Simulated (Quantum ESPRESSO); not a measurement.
# ZnS (Wurtzite-2H): functionals and potentials for phonons, part 4 of 5

Wanted: the same phonon run on ZnS (Wurtzite-2H) at several levels.

Quantum ESPRESSO 7.5; DFT LDA, scalar-relativistic, plane waves, PseudoDojo norm-conserving pseudopotentials.

So far. Step 12 (Linear response at Γ, PBE, PseudoDojo NC): The acoustic modes at Γ come out as far as 6.3 cm⁻¹ from zero, where they should vanish, a small numerical error; the Born charges miss their sum rule by 0.12 e, too much: mesh or cutoff is short for the field response. Step 13 (Modes with the sum rule, PBE, PseudoDojo NC): With PBE and PseudoDojo NC the highest optical mode lies at 320 cm⁻¹, -8.2 % from the first level, in a cell 8.8 % larger.

The database entry behind the starting cell has ideal inner coordinates that were not refined, so it need not match the best structure at ambient conditions.

## (14) Check by a frozen phonon, PBE, PseudoDojo NC

Level of this step: DFT PBE, scalar-relativistic, plane waves, PseudoDojo norm-conserving pseudopotentials (Quantum ESPRESSO).

The atoms are moved along one mode, by 0.015 Å at most in any Cartesian component, and the restoring forces give its frequency without the response code: a check of the response kernel of this functional.

frozen.in reads:

```
&CONTROL
  calculation = 'scf'
  prefix      = 'x'
  outdir      = './tmp'
  pseudo_dir  = './pseudo'
  tprnfor     = .true.
/
&SYSTEM
  ibrav       = 4
  celldm(1)   = 7.27313835
  celldm(3)   = 1.63958835
  nat         = 4
  ntyp        = 2
  ecutwfc     = 84.0
  occupations = 'fixed'
  nbnd        = 28
/
&ELECTRONS
  conv_thr         = 1.0d-11
  mixing_beta      = 0.7
  electron_maxstep = 100
/
ATOMIC_SPECIES
 Zn     65.3800  Zn.upf
 S      32.0600  S.upf
ATOMIC_POSITIONS crystal
 Zn     0.333333333   0.666666667  -0.000027862
 Zn     0.666666667   0.333333333   0.500506639
 S      0.333333333   0.666666667   0.377137635
 S      0.666666667   0.333333333   0.872383588
K_POINTS automatic
 6 6 4 0 0 0
```

The run is started by

```
> OMP_NUM_THREADS=1 mpirun -n 4 pw.x -nk 4 -in frozen.in > frozen.out
```

Output:

```text
[banners, grids, parts of the stress and lines that vanish by symmetry left out]
[banner, memory and clock lines left out]
Program PWSCF v.7.5

     G-vector sticks info

     bravais-lattice index     =            4
     lattice parameter (alat)  =       7.2731  a.u.
     unit-cell volume          =     546.2998 (a.u.)^3
     number of atoms/cell      =            4
     number of atomic types    =            2
     number of electrons       =        52.00
     number of Kohn-Sham states=           28
     kinetic-energy cutoff     =      84.0000  Ry
     charge density cutoff     =     336.0000  Ry
     scf convergence threshold =      1.0E-11
     mixing beta               =       0.7000
     number of iterations used =            8  plain     mixing
     Exchange-correlation= PBE
                           (   1   4   3   4   0   0   0)

     celldm(1)=   7.273138  celldm(2)=   0.000000  celldm(3)=   1.639588
     celldm(4)=   0.000000  celldm(5)=   0.000000  celldm(6)=   0.000000

     crystal axes: (cart. coord. in units of alat)
               a(1) = (   1.000000   0.000000   0.000000 )
               a(2) = (  -0.500000   0.866025   0.000000 )
               a(3) = (   0.000000   0.000000   1.639588 )

     reciprocal axes: (cart. coord. in units 2 pi/alat)
               b(1) = (  1.000000  0.577350 -0.000000 )
               b(2) = (  0.000000  1.154701  0.000000 )
               b(3) = (  0.000000 -0.000000  0.609909 )

     PseudoPot. # 1 for Zn read from file:
     ./pseudo/Zn.upf
     Pseudo is Norm-conserving + core correction, Zval = 20.0
     Using radial grid of 1326 points,  6 beta functions with:
                l(1) =   0
                l(2) =   0
                l(3) =   1
                l(4) =   1
                l(5) =   2
                l(6) =   2

     PseudoPot. # 2 for S  read from file:
     ./pseudo/S.upf
     Pseudo is Norm-conserving + core correction, Zval =  6.0
     Using radial grid of 1148 points,  6 beta functions with:
                l(1) =   0
                l(2) =   0
                l(3) =   1
                l(4) =   1
                l(5) =   2
                l(6) =   2

     atomic species   valence    mass     pseudopotential
     Zn               20.00    65.38000     Zn( 1.00)
     S                 6.00    32.06000     S ( 1.00)

      6 Sym. Ops. (no inversion) found

   Cartesian axes

     site n.     atom                  positions (alat units)
         1        Zn     tau(   1) = (  -0.0000000   0.5773503  -0.0000457  )
         2        Zn     tau(   2) = (   0.5000000   0.2886751   0.8206249  )
         3        S      tau(   3) = (  -0.0000000   0.5773503   0.6183505  )
         4        S      tau(   4) = (   0.5000000   0.2886751   1.4303500  )

     number of k points=    24
                       cart. coord. in units 2pi/alat
        k(    1) = (   0.0000000   0.0000000   0.0000000), wk =   0.0138889
        k(    2) = (   0.0000000   0.0000000   0.1524773), wk =   0.0277778
        k(    3) = (   0.0000000   0.0000000  -0.3049546), wk =   0.0138889
        [... further k-points left out ...]

     Dense  grid:    56853 G-vectors     FFT dimensions: (  45,  45,  72)

     Initial potential from superposition of free atoms

     starting charge      51.9997, renormalised to      52.0000
     Starting wfcs are   28 randomized atomic wfcs

     per-process dynamical memory:    57.2 Mb

     Self-consistent Calculation

     iteration #  1     ecut=    84.00 Ry     beta= 0.70
     Davidson diagonalization with overlap
     ethr =  1.00E-02,  avg # of iterations =  4.3

     Threshold (ethr) on eigenvalues was too large:
     Diagonalizing with lowered threshold

     Davidson diagonalization with overlap
     ethr =  4.14E-04,  avg # of iterations =  1.8

     total energy              =    -880.33972230 Ry
     estimated scf accuracy    <       0.20381934 Ry

     iteration #  2     ecut=    84.00 Ry     beta= 0.70
     Davidson diagonalization with overlap
     ethr =  3.92E-04,  avg # of iterations =  2.2

     total energy              =    -880.40205525 Ry
     estimated scf accuracy    <       0.09466786 Ry

     iteration #  3     ecut=    84.00 Ry     beta= 0.70
     Davidson diagonalization with overlap
     ethr =  1.82E-04,  avg # of iterations =  2.0

     total energy              =    -880.42089942 Ry
     estimated scf accuracy    <       0.00120555 Ry

     iteration #  4     ecut=    84.00 Ry     beta= 0.70
     Davidson diagonalization with overlap
     ethr =  2.32E-06,  avg # of iterations =  5.4

     total energy              =    -880.42108497 Ry
     estimated scf accuracy    <       0.00025074 Ry

     iteration #  5     ecut=    84.00 Ry     beta= 0.70
     Davidson diagonalization with overlap
     ethr =  4.82E-07,  avg # of iterations =  3.0

     total energy              =    -880.42113168 Ry
     estimated scf accuracy    <       0.00010376 Ry

     iteration #  6     ecut=    84.00 Ry     beta= 0.70
     Davidson diagonalization with overlap
     ethr =  2.00E-07,  avg # of iterations =  2.0

     total energy              =    -880.42114815 Ry
     estimated scf accuracy    <       0.00000320 Ry

     iteration #  7     ecut=    84.00 Ry     beta= 0.70
     Davidson diagonalization with overlap
     ethr =  6.15E-09,  avg # of iterations =  4.0

     total energy              =    -880.42114961 Ry
     estimated scf accuracy    <       0.00000083 Ry

     iteration #  8     ecut=    84.00 Ry     beta= 0.70
     Davidson diagonalization with overlap
     ethr =  1.60E-09,  avg # of iterations =  2.0

     total energy              =    -880.42114964 Ry
     estimated scf accuracy    <       0.00000011 Ry

     iteration #  9     ecut=    84.00 Ry     beta= 0.70
     Davidson diagonalization with overlap
     ethr =  2.18E-10,  avg # of iterations =  3.0

     total energy              =    -880.42114968 Ry
     estimated scf accuracy    <       0.00000002 Ry

     iteration # 10     ecut=    84.00 Ry     beta= 0.70
     Davidson diagonalization with overlap
     ethr =  3.25E-11,  avg # of iterations =  2.0

     total energy              =    -880.42114968 Ry
     estimated scf accuracy    <          4.6E-09 Ry

     iteration # 11     ecut=    84.00 Ry     beta= 0.70
     Davidson diagonalization with overlap
     ethr =  8.76E-12,  avg # of iterations =  2.4

     total energy              =    -880.42114968 Ry
     estimated scf accuracy    <          2.7E-11 Ry

     iteration # 12     ecut=    84.00 Ry     beta= 0.70
     Davidson diagonalization with overlap
     ethr =  1.00E-13,  avg # of iterations =  4.0

     total energy              =    -880.42114968 Ry
     estimated scf accuracy    <          7.4E-11 Ry

     iteration # 13     ecut=    84.00 Ry     beta= 0.70
     Davidson diagonalization with overlap
     ethr =  1.00E-13,  avg # of iterations =  2.3

     End of self-consistent calculation

          k = 0.0000 0.0000 0.0000 (  7139 PWs)   bands (ev):

  -117.8994-117.8988 -72.0603 -72.0602 -72.0602 -72.0590 -72.0590 -72.0575
    -6.0304  -5.1450   0.7080   0.7195   0.7195   0.7987   0.7987   1.1325
     1.1325   1.2045   1.2045   1.3581   1.8142   6.1051   6.1051   6.8819
     6.9558   6.9558   9.0246  10.0043

          k = 0.0000 0.0000 0.1525 (  7145 PWs)   bands (ev):

  -117.8994-117.8988 -72.0603 -72.0602 -72.0602 -72.0590 -72.0590 -72.0575
    -5.9179  -5.2946   0.7041   0.7271   0.7271   0.7840   0.7840   0.9575
     1.1456   1.1456   1.1968   1.1968   2.6948   5.8017   6.2205   6.2205
     6.8214   6.8214   9.9208  10.1523

     [... levels at further k-points left out ...]

     highest occupied, lowest unoccupied level (ev):     6.9558    9.0246

!    total energy              =    -880.42114968 Ry
     estimated scf accuracy    <          6.6E-13 Ry

     The total energy is the sum of the following terms:
     one-electron contribution =    -724.82301403 Ry
     hartree contribution      =     372.07344549 Ry
     xc contribution           =    -102.49901815 Ry
     ewald contribution        =    -425.17256299 Ry

     convergence has been achieved in  13 iterations

     Forces acting on atoms (cartesian axes, Ry/au):

     atom    1 type  1   force =     0.00000000   -0.00000000    0.00150018
     atom    2 type  1   force =     0.00000000    0.00000000   -0.00173812
     atom    3 type  2   force =     0.00000000   -0.00000000   -0.00692971
     atom    4 type  2   force =     0.00000000   -0.00000000    0.00716764

     Total force =     0.010231     Total SCF correction =     0.000005

     XML data file, charge density, pseudopotentials, collected wavefunctions
```

Run time: 31 s. Hardware: 4 MPI ranks of Arm Neoverse V1, shared host.

This step gave:

```yaml
gap_on_the_k_mesh: 2.069 eV
frequency_from_the_forces: 320.1 cm⁻¹
frequency_from_linear_response: 320 cm⁻¹
```

The forces give 320.1 cm⁻¹ against 320.0 cm⁻¹ from linear response after the sum rule.

## (15) A frozen mode, PBE, PseudoDojo NC

The atoms are moved along one mode, by 0.015 Å at most in any Cartesian component, and the restoring forces give its frequency without the response code: a check of the response kernel of this functional.

frozen.in, as its differences from that of step 14:

```diff
@@ -26,6 +26,6 @@
 ATOMIC_POSITIONS crystal
- Zn     0.333333333   0.666666667  -0.000027862
- Zn     0.666666667   0.333333333   0.500506639
- S      0.333333333   0.666666667   0.377137635
- S      0.666666667   0.333333333   0.872383588
+ Zn     0.334196354   0.671166927   0.000239388
+ Zn     0.665803646   0.328833073   0.500239388
+ S      0.332637643   0.663040237   0.374760612
+ S      0.667362357   0.336959763   0.874760612
 K_POINTS automatic
```

Output:

```text
[banners, grids, parts of the stress and lines that vanish by symmetry left out]
[banner, memory and clock lines left out]
Program PWSCF v.7.5

[...]
kinetic-energy cutoff     =      84.0000  Ry
     charge density cutoff     =     336.0000  Ry
     scf convergence threshold =      1.0E-11
[...]
Exchange-correlation= PBE
                           (   1   4   3   4   0   0   0)
[...]
2 Sym. Ops. (no inversion) found ( 1 have fractional translation)
[...]
number of k points=    60
[...]
End of self-consistent calculation
[...]
highest occupied, lowest unoccupied level (ev):     6.9615    9.0251
!    total energy              =    -880.42132601 Ry
[...]
convergence has been achieved in  11 iterations
[...]
atom    1 type  1   force =     0.00023390   -0.00068469    0.00003544
     atom    2 type  1   force =    -0.00023390    0.00068469    0.00003544
     atom    3 type  2   force =    -0.00009817    0.00026515   -0.00003544
     atom    4 type  2   force =     0.00009817   -0.00026515   -0.00003544
     Total force =     0.001101     Total SCF correction =     0.000000

     XML data file, charge density, pseudopotentials, collected wavefunctions
```

The job ended after 65 s (4 MPI ranks).

Read from the output:

```
gap on the k-mesh              : 2.064 eV
frequency from the forces      : 69.6 cm⁻¹
frequency from linear response : 69.5 cm⁻¹
```

The forces give 69.6 cm⁻¹ against 69.5 cm⁻¹ from linear response after the sum rule.

## (16) Modes along a direction of q (0 0 1)

dynmat.in reads:

```
&INPUT
  fildyn = 'g.dyn'
  asr    = 'crystal'
  fileig = 'dynmat.eig'
  q(1)   = 0.0
  q(2)   = 0.0
  q(3)   = 1.0
/
```

The run is started by

```
> dynmat.x -in dynmat.in > dynmat.out
```

Output:

```text
[banners, grids, parts of the stress and lines that vanish by symmetry left out]
[banner, memory and clock lines left out]
Program DYNMAT v.7.5

     Reading Dynamical Matrix from file g.dyn
     ...Force constants read
     ...epsilon and Z* read
     Acoustic Sum Rule: || Z*(ASR) - Z*(orig)|| =    8.496121E-02
     Acoustic Sum Rule: ||dyn(ASR) - dyn(orig)||=    3.003297E-04

     Polarizability (A^3 units)
     multiply by 0.368631 for Clausius-Mossotti correction
        33.232496    0.000000    0.000000
         0.000000   33.232496   -0.000000
         0.000000   -0.000000   32.837019

     IR activities are in (D/A)^2/amu units

# mode   [cm-1]    [THz]      IR
    1     -0.00   -0.0000    0.0000
    2     -0.00   -0.0000    0.0000
[...]
11    320.04    9.5947    0.0000
   12    325.82    9.7679    9.3410

[end of the log left out, with the tail of the file of modes that dynmat.x writes under the same name]
```

The job ended after 0.47 s (1 thread).

This step gave:

```yaml
highest_mode_moved_by_the_lo_to_term: 325.8 cm⁻¹
```

Zone-centre frequencies as printed; negative means imaginary. Modes:

| mode | frequency (cm⁻¹) |
| --- | --- |
| 1 | 0 |
| 2 | 0 |
| 3 | 0 |
| 4 | 69.51 |
| 5 | 69.51 |
| 6 | 187.3 |
| 7 | 261.9 |
| 8 | 261.9 |
| 9 | 266.8 |
| 10 | 266.8 |
| 11 | 320 |
| 12 | 325.8 |

The field moves one mode, from 256 to 326 cm⁻¹; the others stay.

## (17) Relaxing the cell and atoms, PBEsol, PseudoDojo NC

The potential files change with the level, under the same file names as before.

This step: DFT PBEsol, scalar-relativistic, plane waves, PseudoDojo norm-conserving pseudopotentials (Quantum ESPRESSO 7.5).

relax.in reads:

```
&CONTROL
  calculation   = 'vc-relax'
  prefix        = 'x'
  outdir        = './tmp'
  pseudo_dir    = './pseudo'
  tprnfor       = .true.
  tstress       = .true.
  forc_conv_thr = 2.0d-05
  etot_conv_thr = 1.0d-07
  nstep         = 40
/
&SYSTEM
  ibrav       = 4
  celldm(1)   = 7.06651802
  celldm(3)   = 1.64272903
  nat         = 4
  ntyp        = 2
  ecutwfc     = 101
  occupations = 'fixed'
  nbnd        = 28
/
&ELECTRONS
  conv_thr         = 1.0d-11
  mixing_beta      = 0.7
  electron_maxstep = 100
/
&IONS
/
&CELL
  press_conv_thr = 0.2
/
ATOMIC_SPECIES
 Zn     65.3800  Zn.upf
 S      32.0600  S.upf
ATOMIC_POSITIONS crystal
 Zn     0.333333333   0.666666667   0.000578261
 Zn     0.666666667   0.333333333   0.500578261
 S      0.333333333   0.666666667   0.374421739
 S      0.666666667   0.333333333   0.874421739
K_POINTS automatic
 6 6 4 0 0 0
```

The run is started by

```
> OMP_NUM_THREADS=1 mpirun -n 4 pw.x -nk 4 -in relax.in > relax.out
```

Output:

```text
[banners, grids, parts of the stress and lines that vanish by symmetry left out]
[banner, memory and clock lines left out]
Program PWSCF v.7.5

[...]
kinetic-energy cutoff     =     101.0000  Ry
     charge density cutoff     =     404.0000  Ry
     scf convergence threshold =      1.0E-11
[...]
energy convergence thresh.=      1.0E-07
     force convergence thresh. =      2.0E-05
     press convergence thresh. =      2.0E-01
     Exchange-correlation= PBESOL
                           (   1   4  10   8   0   0   0)
[...]
12 Sym. Ops. (no inversion) found ( 6 have fractional translation)
[...]
number of k points=    21
[...]
End of self-consistent calculation
[...]
highest occupied, lowest unoccupied level (ev):     8.1153   10.4176
!    total energy              =    -879.97025985 Ry
[...]
convergence has been achieved in  10 iterations
[...]
press convergence thresh. =      2.0E-01
     Exchange-correlation= PBESOL
                           (   1   4  10   8   0   0   0)
[...]
12 Sym. Ops. (no inversion) found ( 6 have fractional translation)
[...]
number of k points=    21
[...]
End of self-consistent calculation
[...]
highest occupied, lowest unoccupied level (ev):     7.5863    9.7377
!    total energy              =    -879.97193400 Ry
[...]
convergence has been achieved in  12 iterations
[...]
atom    1 type  1   force =     0.00000000    0.00000000    0.00000979
     atom    2 type  1   force =    -0.00000000   -0.00000000    0.00000979
     atom    3 type  2   force =    -0.00000000   -0.00000000   -0.00000979
     atom    4 type  2   force =    -0.00000000   -0.00000000   -0.00000979
     Total force =     0.000020     Total SCF correction =     0.000000
[...]
total   stress  (Ry/bohr**3)                   (kbar)     P=       -0.02
[...]
XML data file, charge density, pseudopotentials, collected wavefunctions
```

Run time: 3.5 min. Hardware: 4 MPI ranks; 14 min of CPU time.

The steps of the relaxation:

| step | energy less that of the first step (eV) | largest force (eV/Å) | pressure (GPa) | volume (Å³) |
| --- | --- | --- | --- | --- |
| 1 | 0.0000 | 0.0032 | 2.87 | 74.39 |
| 2 | -0.0153 | 0.0015 | 1.61 | 75.49 |
| 3 | -0.0224 | 0.0052 | 0.31 | 76.70 |
| 4 | -0.0227 | 0.0052 | 0.01 | 77.00 |
| 5 | -0.0227 | 0.0045 | 0.00 | 77.01 |
| 6 | -0.0227 | 0.0032 | -0.01 | 77.02 |
| 7 | -0.0228 | 0.0018 | -0.01 | 77.02 |
| 8 | -0.0228 | 0.0001 | -0.01 | 77.01 |
| 9 | -0.0228 | 0.0003 | 0.00 | 77.01 |
| 10 | -0.0228 | 0.0003 | 0.00 | 77.01 |

| conventional cell, symmetrised | before | after | change |
| --- | --- | --- | --- |
| a (Å) | 3.739 | 3.784 | +1.2 % |
| b (Å) | 3.739 | 3.784 | +1.2 % |
| c (Å) | 6.143 | 6.209 | +1.1 % |
| volume (Å³/atom) | 18.60 | 19.25 | +3.5 % |

Final coordinates:

```xyz
4
Lattice="3.7843 0.0000 0.0000 -1.8921 3.2773 0.0000 0.0000 0.0000 6.2095" Properties=species:S:1:pos:R:3 pbc="T T T"
Zn    0.0000    2.1848    0.0025
Zn    1.8921    1.0924    3.1072
S     0.0000    2.1848    2.3261
S     1.8921    1.0924    5.4308
```

Read from the output:

```yaml
volume_per_atom: 19.25 Å³
pressure: -0.002 GPa
gap_on_the_k_mesh: 2.151 eV
```

The volume changes by +3.5 % from the cell with which this run began.

## (18) Ground state, PBEsol, PseudoDojo NC

scf.in reads:

```
&CONTROL
  calculation = 'scf'
  prefix      = 'x'
  outdir      = './tmp'
  pseudo_dir  = './pseudo'
  tprnfor     = .true.
  tstress     = .true.
/
&SYSTEM
  ibrav       = 4
  celldm(1)   = 7.15120367
  celldm(3)   = 1.64086995
  nat         = 4
  ntyp        = 2
  ecutwfc     = 84.0
  occupations = 'fixed'
  nbnd        = 28
/
&ELECTRONS
  conv_thr         = 1.0d-12
  mixing_beta      = 0.7
  electron_maxstep = 100
/
ATOMIC_SPECIES
 Zn     65.3800  Zn.upf
 S      32.0600  S.upf
ATOMIC_POSITIONS crystal
 Zn     0.333333333   0.666666667   0.000400855
 Zn     0.666666667   0.333333333   0.500400855
 S      0.333333333   0.666666667   0.374599145
 S      0.666666667   0.333333333   0.874599145
K_POINTS automatic
 6 6 4 0 0 0
```

The run is started by

```
> OMP_NUM_THREADS=1 mpirun -n 4 pw.x -nk 4 -in scf.in > scf.out
```

Output:

```text
[banners, grids, parts of the stress and lines that vanish by symmetry left out]
[banner, memory and clock lines left out]
Program PWSCF v.7.5

[...]
kinetic-energy cutoff     =      84.0000  Ry
     charge density cutoff     =     336.0000  Ry
     scf convergence threshold =      1.0E-12
[...]
Exchange-correlation= PBESOL
                           (   1   4  10   8   0   0   0)
[...]
12 Sym. Ops. (no inversion) found ( 6 have fractional translation)
[...]
number of k points=    21
[...]
End of self-consistent calculation
[...]
highest occupied, lowest unoccupied level (ev):     7.5863    9.7378
!    total energy              =    -879.97190190 Ry
[...]
convergence has been achieved in  11 iterations
[...]
atom    1 type  1   force =     0.00000000    0.00000000    0.00000999
     atom    2 type  1   force =     0.00000000    0.00000000    0.00000999
     atom    3 type  2   force =     0.00000000   -0.00000000   -0.00000999
     atom    4 type  2   force =    -0.00000000    0.00000000   -0.00000999
     Total force =     0.000020     Total SCF correction =     0.000000
[...]
total   stress  (Ry/bohr**3)                   (kbar)     P=       -0.03
[...]
XML data file, charge density, pseudopotentials, collected wavefunctions
```

It took 28 s on 4 MPI ranks.

Numbers from this step:

```yaml
pressure: -0.003000 GPa
gap_on_the_k_mesh: 2.152 eV
```

(Part 4 of 5 ends here.)

[Host names and launcher messages were left out of these logs when they were recorded.]

[Logs are printed without paths, hosts, clocks, repeated set-up lines and the standing remarks that a program may print on its own settings, such as how far it seeks lower states.]

[Hosts, paths, dates, database ids (printed as entryN), source tags and the programs' standing remarks are cut or masked in the printed files.]
